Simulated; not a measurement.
**TiH (Fm-3m): phonon inputs changed**

Aim: a phonon run on TiH (Fm-3m) at the usual settings, then tests of other inputs against it.

Calculated with an electronic-structure code; DFT LDA, scalar-relativistic, plane waves, PAW.

### 1. The starting structure

It takes space group Fm-3m (No. 225, cubic). The conventional cell has a = 4.103 Å, b = 4.103 Å, c = 4.103 Å, α = 90.00°, β = 90.00°, γ = 90.00°. Nearest to Ti lie 6 H at 2.05 Å. H has 6 Ti at 2.05 Å nearest. Farther neighbours are not listed.

### 2. Zone-centre response

The cell comes from relaxations at this level that are not shown. The zone centre comes first: it holds the modes that light can see, as far as symmetry allows. No field response is asked, since the mesh shows no gap.

The input, input.yaml:

```yaml
crystal:
  lattice:
    - [0.0, 2.051566442, 2.051566442]
    - [2.051566442, 0.0, 2.051566442]
    - [2.051566442, 2.051566442, 0.0]
  atoms:
    - { symbol: Ti, position: [0.0, 0.0, 0.0] }
    - { symbol: H, position: [0.5, 0.5, 0.5] }
kpoints:
  mp_grid: { grid: [16, 16, 16] }
hamiltonian:
  xc: lda
scf:
  occupations: { method: methfessel_paxton, width: 0.15 }
output:
  eigenvalues: true
phonons:
  method: dfpt
```

On the command line:

```
dft run input.yaml --threads 4 --pin off --max-ram 7168MiB --backend cpu --events-out ev --progress --plain --runs-dir out
```

Numbers of over 12 decimals in the logs are rounded to 6 here.

Output:

```text
Engine: dft, aarch64-unknown-linux-gnu
Pseudopotentials: kind: paw
Pseudopotential: Ti, paw, valence charge 12, recommended cutoff 420 eV (normal), Ti.paw
Pseudopotential: H, paw, valence charge 1, recommended cutoff 420 eV (normal), H.paw
Functional definition: SPW92
  exchange = slater_x
  correlation = pw_c
Crystal: 2 atoms, lattice volume = 17.270 Å³
Basis set: ecut = 420 eV, 331 PW (Γ), exchange–correlation on 40×40×40 points (8 copies of the dense FFT grid, shifted against one another)
Bands: 11, of which v1, the nominal top of the filled ones, is band 7 counted from 1 (6 counted from 0)
Symmetry: 48 space group operations
k-points: 349 of 4096 (irreducible under 8 space group operations, time reversal used)
Non-local potential: Ti, projectors of the file, l = 0: 3, l = 1: 2, l = 2: 3, l = 3: 1
Non-local potential: H, projectors of the file, l = 0: 2, l = 1: 1
PAW form: soft (Blöchl's): semilocal exchange-correlation on the pseudo side does not see the compensation charge
PAW frozen core: Ti, regenerated for the run's functional, and the local potential with it (the file was generated under x = pbe(κ = 0.804, μ = 0.219515), c = pbe(β = 0.066725))
PAW one-centre angular grid: Ti, 590 points (default); XC on 64 Gauss nodes
PAW one-centre angular grid: H, 110 points (default); XC on 64 Gauss nodes
Initial density: superposition of atomic densities (neutral atoms: chi_scale 0, normalization atom), corrected by the library's trained network
Initial wavefunctions: pseudopotential atomic-orbital guess
Functional: x = slater, c = lda
SCF iter   1: F=—  HF=-2466.783721 eV  |F-HF|=—  |Δ(HF+E_count)|=         —  Δρ=1.07e-2  dr2=1.50e-2  ethr=1.77e-3  ⟨swp⟩=4.3  Hψ=19820  notcnv=0
preconditioner: auto → none  [metal: Δε(μ)=0.021 eV  Ē_g=6.876 eV  σ=0.150 eV  W_gap=0.12  n_scr=0 (ndim 8)  ℏωp=20.0 eV  f_vac=0.000  D(μ)=1.75/eV (n_scr^D=14)]
SCF iter   2: F=—  HF=-2466.777935 eV  |F-HF|=—  |Δ(HF+E_count)|=   5.79e-3  S|Δr|=    0.00e0  Δρ=3.44e-3  dr2=1.44e-3  ethr=1.15e-4  ⟨swp⟩=1.0  Hψ=6631  notcnv=0
SCF iter   3: F=—  HF=-2466.777439 eV  |F-HF|=—  |Δ(HF+E_count)|=   4.96e-4  S|Δr|=    0.00e0  Δρ=7.25e-4  dr2=5.72e-5  ethr=1.11e-5  ⟨swp⟩=2.0  Hψ=4144  notcnv=0
SCF iter   4: F=—  HF=-2466.777427 eV  |F-HF|=—  |Δ(HF+E_count)|=   1.22e-5  S|Δr|=    0.00e0  Δρ=2.42e-4  dr2=3.57e-6  ethr=4.40e-7  ⟨swp⟩=2.8  Hψ=6095  notcnv=0
SCF iter   5: F=—  HF=-2466.777426 eV  |F-HF|=—  |Δ(HF+E_count)|=   9.21e-7  S|Δr|=    0.00e0  Δρ=6.06e-5  dr2=2.05e-7  ethr=2.75e-8  ⟨swp⟩=2.9  Hψ=6024  notcnv=0
SCF iter   6: F=—  HF=-2466.777426 eV  |F-HF|=—  |Δ(HF+E_count)|=   1.58e-7  S|Δr|=    0.00e0  Δρ=7.06e-6  dr2=2.84e-9  ethr=1.58e-9  ⟨swp⟩=2.9  Hψ=6046  notcnv=0
SCF iter   7: F=-2466.777426 eV  HF=-2466.777426 eV  |F-HF|=1.82e-12  |Δ(HF+E_count)|=  1.58e-10  S|Δr|=    0.00e0  Δρ=4.09e-7  dr2=9.88e-12  ethr=1.00e-12  ⟨swp⟩=4.2  Hψ=16975  notcnv=0
SCF 1 converged in 7 iterations: F = -2466.777426 eV  dr2 = 9.88e-12
  greatest PAW one-centre occupation: 0.999 electrons in one spin orbital (limit 2), on the Ti atom at site 0 (counted from 0), in its partial waves of l = 0
DFPT response loops at Γ: preconditioner auto → Kerker (q_TF=auto, 2.602 Å⁻¹) (partly filled bands, converged f_vac=0.000); β = 1.00, the filter's whole step (`scf.mixing.beta` (0.50) is not read by the response loops under this deck's `scf.mixing.preconditioner`; to damp them name `kerker` or `kerker_dos`, under which they read `scf.mixing.beta`, and type it under 1.00, their step now; both keys bind the ground state too); Broyden in place of MSR1
SCF converged after 7 iterations
Stability not checked: this state was not tested for a lower state beside it, because cold or Methfessel-Paxton smearing, or corrected tetrahedra, fill the levels in a way that the test cannot read (fill_not_monotonic; see scf.lower_state_search)
Free energy (F): -2466.777426 eV
Harris-Foulkes:  -2466.777426 eV  (|F-HF|=1.82e-12)
Internal energy: -2466.778355 eV  (E = F + TS)
E sigma→0 (E₀):  -2466.777658 eV
Entropy (-TS):   0.000929 eV (0.464 meV/atom)
Fermi energy:    14.258100 eV
--- Per-component energies (eV) ---
  E_band       = -137.934556
  E_kinetic    = 289.498939
  E_local      = -768.600336  (includes V_loc(G=0)·N_el)
  E_nonlocal   = 13.585120
  E_hartree    = 317.963536
  E_xc         = -107.158527
  E_vxc        = -135.366046  (∫ρ·V_xc dr)
  E_paw        = -999.957609  (= ΣΔE_a)
  E_vpaw       = -172.978187  (= ΣTr[D̂ρ^β])
  E_aug_tail   = -0.001050  (compensation charges beyond the density's cutoff)
  E_ewald      = -1212.434378
  E_core_change = 0.325950  (= ΣΔE_core)
  E_smearing   = 0.000929  (= −TS)
  E_closure    = -0.000000  (closes the sum)
  Σ components = -2466.777426   (vs F -2466.777426, Δ=0.00e0)
--- Band table (eV; the first three rows and the last of 349) ---
  k-point 0: bands = [... 3 lower, -17.9483, 4.6202, 14.9543, 14.9543, 14.9543, 16.5173, 16.5173, 25.5595]
  k-point 1: bands = [... 3 lower, -17.9518, 4.7367, 14.8632, 15.0011, 15.0011, 16.4732, 16.4732, 25.0367]
  k-point 2: bands = [... 3 lower, -17.9618, 5.0781, 14.5995, 15.1091, 15.1091, 16.3844, 16.3844, 23.9494]
  k-point 348: bands = [... 3 lower, -18.2299, 8.0572, 13.4857, 13.4857, 15.7998, 18.1660, 20.6883, 21.9170]
--- Phonons (Γ-DFPT): 2 representative perturbations + reference, on 349 of 4096 k-points (Σ response iterations 7) ---
  k mesh reduced under 8 symmetry operations, with k and −k counted as one. Each operation leaves every solved perturbation unchanged. A smaller set is not used because it would not reduce the number of displacements times k-points to solve
  ASR residual: 5.473e-5 → 0.000e0 eV/Å²; symmetrization residual: 8.692e-7 eV/Å²
  ASR residual per site (eV/Å²): 2.00e-5 5.47e-5
  Γ frequencies (cm⁻¹): 0.00 0.00 0.00 956.08 956.08 956.08
  non-analytic LO–TO correction: not included (Born effective charges unavailable; polar crystals: no LO–TO splitting at Γ)
```

Wall time 4.1 s (4 threads of Arm Neoverse V2, shared host); peak memory 0.48 GiB; 13 s of CPU time.

Numbers from this step:

| Item | Value |
| --- | --- |
| volume per atom | 8.635 Å³ |
| gap on the k-mesh | 0 eV |
| sum-rule residual before enforcement | 5.47e-5 eV/Å² |
| point group | m-3m |
| highest optical mode at the zone centre (no LO-TO term) | 956.1 cm⁻¹ |
| lowest optical zone-centre mode | 956.1 cm⁻¹ |

Patterns of degenerate modes are one choice out of their space. Modes at Γ, with each element's share of the kinetic energy:

| mode | frequency (cm⁻¹) | symmetry | Ti % | H % |
| --- | --- | --- | --- | --- |
| 1 | 0.0 | acoustic | 98 | 2 |
| 2 | 0.0 | acoustic | 98 | 2 |
| 3 | 0.0 | acoustic | 98 | 2 |
| 4 | 956.1 | T1u | 2 | 98 |
| 5 | 956.1 | T1u | 2 | 98 |
| 6 | 956.1 | T1u | 2 | 98 |

Displacements in mode 4 (956.1 cm⁻¹), the largest set to 1:
```
Ti1  0.00  0.00 -0.02
H2   0.00  0.00  1.00
```

Before it was imposed, the acoustic sum rule was missed by 5.5e-5 eV/Å². Small misses are needed for a sound result but don't prove that mesh and cutoff are converged. The lowest optical mode is real, 956 cm⁻¹.

### 3. Response at finite wavevector

Stability and thermal properties need the whole zone. Linear response on a 4×4×4 q mesh gives force constants as far as a supercell of that size would.

Changes to input.yaml since step 2:

```diff
@@ -18 +18,8 @@
   method: dfpt
+  qmesh: [4, 4, 4]
+  temperatures: { t_max: 1000, t_step: 50 }
+  qpath:
+    path:
+      - [[0.0, 0.0, 0.0], [0.5, 0.0, 0.5], [0.625, 0.25, 0.625]]
+      - [[0.375, 0.375, 0.75], [0.0, 0.0, 0.0], [0.5, 0.5, 0.5], [0.5, 0.25, 0.75], [0.5, 0.0, 0.5]]
+    npoints: 10
```

Output:

```text
[...]
Crystal: 2 atoms, lattice volume = 17.270 Å³
Basis set: ecut = 420 eV, 331 PW (Γ), exchange–correlation on 40×40×40 points (8 copies of the dense FFT grid, shifted against one another)
Bands: 11, of which v1, the nominal top of the filled ones, is band 7 counted from 1 (6 counted from 0)
Symmetry: 48 space group operations
k-points: 145 of 4096
[...]
SCF iter   1: F=—  HF=-2466.783740 eV  |F-HF|=—  |Δ(HF+E_count)|=         —  Δρ=1.07e-2  dr2=1.50e-2  ethr=1.77e-3  ⟨swp⟩=4.3  Hψ=8238  notcnv=0
[...]
SCF iter   8: F=-2466.777426 eV  HF=-2466.777426 eV  |F-HF|=9.09e-13  |Δ(HF+E_count)|=    0.00e0  S|Δr|=    0.00e0  Δρ=2.14e-8  dr2=2.60e-14  ethr=1.00e-12  ⟨swp⟩=4.8  Hψ=5339  notcnv=0
SCF 1 converged in 8 iterations: F = -2466.777426 eV  dr2 = 2.60e-14
[...]
phonons: the bands overlap, so this run is a metal and interpolates without the dipole-dipole term. If the crystal is really an insulator or semiconductor, its LO-TO splitting is missing
NSCF: frozen V_eff on 145 k-points
[...]
DFPT response loops at q = (0, 0, 0) (fractional): preconditioner auto → Kerker (q_TF=auto, 2.602 Å⁻¹) (partly filled bands, converged f_vac=0.000); β = 1.00, the filter's whole step (`scf.mixing.beta` (0.50) is not read by the response loops under this deck's `scf.mixing.preconditioner`; to damp them name `kerker` or `kerker_dos`, under which they read `scf.mixing.beta`, and type it under 1.00, their step now; both keys bind the ground state too); Broyden in place of MSR1
[...]
SCF converged after 8 iterations
[...]
Free energy (F): -2466.777426 eV
[...]
Internal energy: -2466.778355 eV  (E = F + TS)
E sigma→0 (E₀):  -2466.777658 eV
Entropy (-TS):   0.000929 eV (0.464 meV/atom)
Fermi energy:    14.258101 eV
[...]
--- Band table (eV; the first three rows and the last of 145) ---
  k-point 0: bands = [... 3 lower, -17.9483, 4.6202, 14.9543, 14.9543, 14.9543, 16.5173, 16.5173, 25.5595]
  k-point 1: bands = [... 3 lower, -17.9518, 4.7367, 14.8632, 15.0011, 15.0011, 16.4732, 16.4732, 25.0367]
  k-point 2: bands = [... 3 lower, -17.9618, 5.0781, 14.5995, 15.1091, 15.1091, 16.3844, 16.3844, 23.9494]
  k-point 144: bands = [... 3 lower, -18.2299, 8.0572, 13.4857, 13.4857, 15.7998, 18.1660, 20.6883, 21.9170]
--- Phonons (Γ-DFPT): 2 representative perturbations + reference (Σ response iterations 7) ---
  ASR residual: 2.696e-6 → 0.000e0 eV/Å²; symmetrization residual: 8.422e-7 eV/Å²
  ASR residual per site (eV/Å²): 2.70e-6 5.53e-7
  Γ frequencies (cm⁻¹): 0.00 0.00 0.00 956.08 956.08 956.08
--- Phonons (arbitrary-q DFPT): 8 irreducible q on the 4×4×4 mesh ---
  q = [0.0000, 0.0000, 0.0000] (star 1, of the zone-centre solve; hermiticity 5.08e-7, symmetrization 6.80e-13): -0.00 -0.00 0.00 956.08 956.08 956.08
  q = [0.0000, 0.0000, 0.2500] (star 8, 2 solved perturbations on 2176 of 4096 k-point pairs; hermiticity 3.08e-7, symmetrization 2.03e-8): 56.44 56.44 206.67 941.35 960.83 960.83
[...]
q = [0.0000, 0.2500, 0.2500] (star 6, 4 solved perturbations in 3616 linear systems a pass and spin channel, the states on 1160 of 4096 k-point pairs; hermiticity 1.53e-7, symmetrization 3.73e-8): 128.05 128.05 145.21 940.35 940.35 988.80
[...]
sum rule: each row above includes the acoustic sum rule's correction from the zone centre's row sums; it moved no ω² by more than (0.39 cm⁻¹)²
  mesh force constants: q→R imaginary residual 1.49e-18; ASR residual 2.696e-6 → 0.000e0 eV/Å²; symmetrization residual 1.776e-15 eV/Å²
  interpolated dispersion: 62 rows × 6 modes
  density of states and harmonic sums: on the 28×28×28 q-mesh, interpolated from the force constants of a 4×4×4 supercell (no non-analytic term)
  largest difference from the sums on the solved wave vectors: F 1.71e-2 eV, S 2.32e-5 and C_V 6.67e-6 eV/K
  zero-point energy: 0.210461 eV/cell   skipped modes (ω ≤ 0): 90, of them read as no rigid motion or as one in doubt: 87 (1.173e-1 modes/cell left out, lowest -77.36 cm⁻¹)   left out of the sums: 1.96e-2 of the cell's modes: C_V's classical limit lies that fraction below 3 k_B per atom; for a crystal, a wire or a layer, F and S can be off by more, and a phonons.interpolated_qmesh denser along its periods is the remedy for the sampling
```

Run time: 1.9 min. Hardware: 4 threads; peak memory 2.2 GiB.

This step gave:

```
sum-rule residual before enforcement                    : 2.70e-6 eV/Å²
lowest frequency on the path                            : -76.65 cm⁻¹
highest frequency on the path or at a solved wavevector : 989.5 cm⁻¹
lowest mode on the q mesh (acoustic modes at Γ apart)   : 56.44 cm⁻¹
```

Frequencies (cm⁻¹) solved at each irreducible wavevector; negative means imaginary. Frequencies by wavevector, by row:

```
q in reciprocal lattice units  star  mode 1  mode 2  mode 3  mode 4  mode 5  mode 6
                        0 0 0     1       0       0       0   956.1   956.1   956.1
                     0 0 0.25     8    56.4    56.4   206.7   941.4   960.8   960.8
                     0 0 -0.5     4     159     159   321.7   899.5   970.5   970.5
                  0 0.25 0.25     6   128.1   128.1   145.2   940.4   940.4   988.8
                  0 0.25 -0.5    24     157   176.2   268.9   943.5   956.7     971
                 0 0.25 -0.25    12    71.5   173.9   264.6   925.8   967.3   975.7
                  0 -0.5 -0.5     3   216.1   216.1   230.3   951.7   951.7   966.2
              0.25 -0.5 -0.25     6   197.3   212.7   212.7     941     941   989.5
```

Symmetry leaves 8 wavevectors to solve. The lowest mode among them, the acoustic zeros apart, lies at q = (0, 0, 0.25) and is real, 56.4 cm⁻¹. Between them the interpolated path dips to 77i cm⁻¹.

### 4. Test: SCF threshold 1e-05 eV

The change under test: SCF threshold 1e-05 eV. Left out, the threshold of a response run is 1e-10 eV or tighter, since second derivatives need a tighter ground state than energies do; the typed value is looser. Against the base run the input also has a 2×2×2 q mesh and a cap on SCF iterations.

Changes to input.yaml since step 3:

```diff
@@ -14,2 +14,4 @@
   occupations: { method: methfessel_paxton, width: 0.15 }
+  max_iter: 80
+  convergence: { dr2_threshold: 1.0e-05 }
 output:
@@ -18,3 +20,3 @@
   method: dfpt
-  qmesh: [4, 4, 4]
+  qmesh: [2, 2, 2]
   temperatures: { t_max: 1000, t_step: 50 }
```

Output:

```text
[...]
Crystal: 2 atoms, lattice volume = 17.270 Å³
Basis set: ecut = 420 eV, 331 PW (Γ), exchange–correlation on 40×40×40 points (8 copies of the dense FFT grid, shifted against one another)
Bands: 11, of which v1, the nominal top of the filled ones, is band 7 counted from 1 (6 counted from 0)
Symmetry: 48 space group operations
k-points: 145 of 4096
[...]
SCF iter   1: F=—  HF=-2466.783740 eV  |F-HF|=—  |Δ(HF+E_count)|=         —  Δρ=1.07e-2  dr2=1.50e-2  ethr=1.77e-3  ⟨swp⟩=4.3  Hψ=8238  notcnv=0
[...]
SCF iter   5: F=-2466.777426 eV  HF=-2466.777426 eV  |F-HF|=1.21e-7  |Δ(HF+E_count)|=   4.39e-7  S|Δr|=    0.00e0  Δρ=6.44e-5  dr2=2.44e-7  ethr=2.89e-8  ⟨swp⟩=8.0  Hψ=9662  notcnv=0
SCF 1 converged in 5 iterations: F = -2466.777426 eV  dr2 = 2.44e-7
[...]
SCF converged after 5 iterations
[...]
Free energy (F): -2466.777426 eV
[...]
Internal energy: -2466.778354 eV  (E = F + TS)
E sigma→0 (E₀):  -2466.777658 eV
Entropy (-TS):   0.000929 eV (0.464 meV/atom)
Fermi energy:    14.257781 eV
[...]
--- Band table (eV; the first three rows and the last of 145) ---
  k-point 0: bands = [... 3 lower, -17.9489, 4.6201, 14.9539, 14.9539, 14.9539, 16.5169, 16.5169, 25.5595]
  k-point 1: bands = [... 3 lower, -17.9524, 4.7366, 14.8628, 15.0007, 15.0007, 16.4727, 16.4727, 25.0366]
  k-point 2: bands = [... 3 lower, -17.9625, 5.0780, 14.5991, 15.1087, 15.1087, 16.3839, 16.3839, 23.9493]
  k-point 144: bands = [... 3 lower, -18.2305, 8.0571, 13.4854, 13.4854, 15.7994, 18.1655, 20.6879, 21.9166]
[...]
ASR residual: 1.160e-2 → 0.000e0 eV/Å²; symmetrization residual: 7.215e-8 eV/Å²
  ASR residual per site (eV/Å²): 1.96e-3 1.16e-2
  Γ frequencies (cm⁻¹): 0.00 0.00 0.00 956.09 956.09 956.09
--- Phonons (arbitrary-q DFPT): 3 irreducible q on the 2×2×2 mesh ---
[...]
interpolated dispersion: 62 rows × 6 modes
[...]
zero-point energy: 0.214862 eV/cell   skipped modes (ω ≤ 0): 3   left out of the sums: 2.84e-5 of the cell's modes: C_V's classical limit lies that fraction below 3 k_B per atom; for a crystal, a wire or a layer, F and S can be off by more, and a phonons.interpolated_qmesh denser along its periods is the remedy for the sampling
```

It took 17 s on 4 threads; peak memory 0.81 GiB.

This step gave:

```yaml
sum_rule_residual_before_enforcement: 0.01160 eV/Å²
lowest_frequency_on_the_path: 0 cm⁻¹
highest_frequency_on_the_path_or_at_a_solved_wavevector: 972.4 cm⁻¹
mean_frequency: 577.7 cm⁻¹
lowest_mode_on_the_q_mesh_acoustic_modes_at_gamma_apart: 159.0 cm⁻¹
edges_of_the_widest_gap_between_branches_on_path_and_mesh: 321.7, 899.6 cm⁻¹
```

Frequencies (cm⁻¹) solved at each irreducible wavevector; negative means imaginary. Frequencies by wavevector, by row:

```csv
q in reciprocal lattice units,star,mode 1,mode 2,mode 3,mode 4,mode 5,mode 6
0 0 0,1,0,0,0,956.1,956.1,956.1
0 0 -0.5,4,159,159,321.7,899.6,970.6,970.6
0 -0.5 -0.5,3,216.1,216.1,230.2,951.8,951.8,966.2
```

Patterns of degenerate modes are one choice out of their space. Modes at Γ, with each element's share of the kinetic energy:

```csv
mode,frequency (cm⁻¹),symmetry,Ti %,H %
1,0.0,acoustic,98,2
2,0.0,acoustic,98,2
3,0.0,acoustic,98,2
4,956.1,T1u,2,98
5,956.1,T1u,2,98
6,956.1,T1u,2,98
```

With SCF threshold 1e-05 eV the modes at Γ move by less than 0.1 cm⁻¹.

(Part 1 of 2 ends here.)

[Logs are printed without paths, hosts, clocks, repeated set-up lines and the standing remarks that a program may print on its own settings, such as how far it seeks lower states.]

[Hosts, paths, dates, database ids (printed as entryN), source tags and the programs' standing remarks are cut or masked in the printed files.]
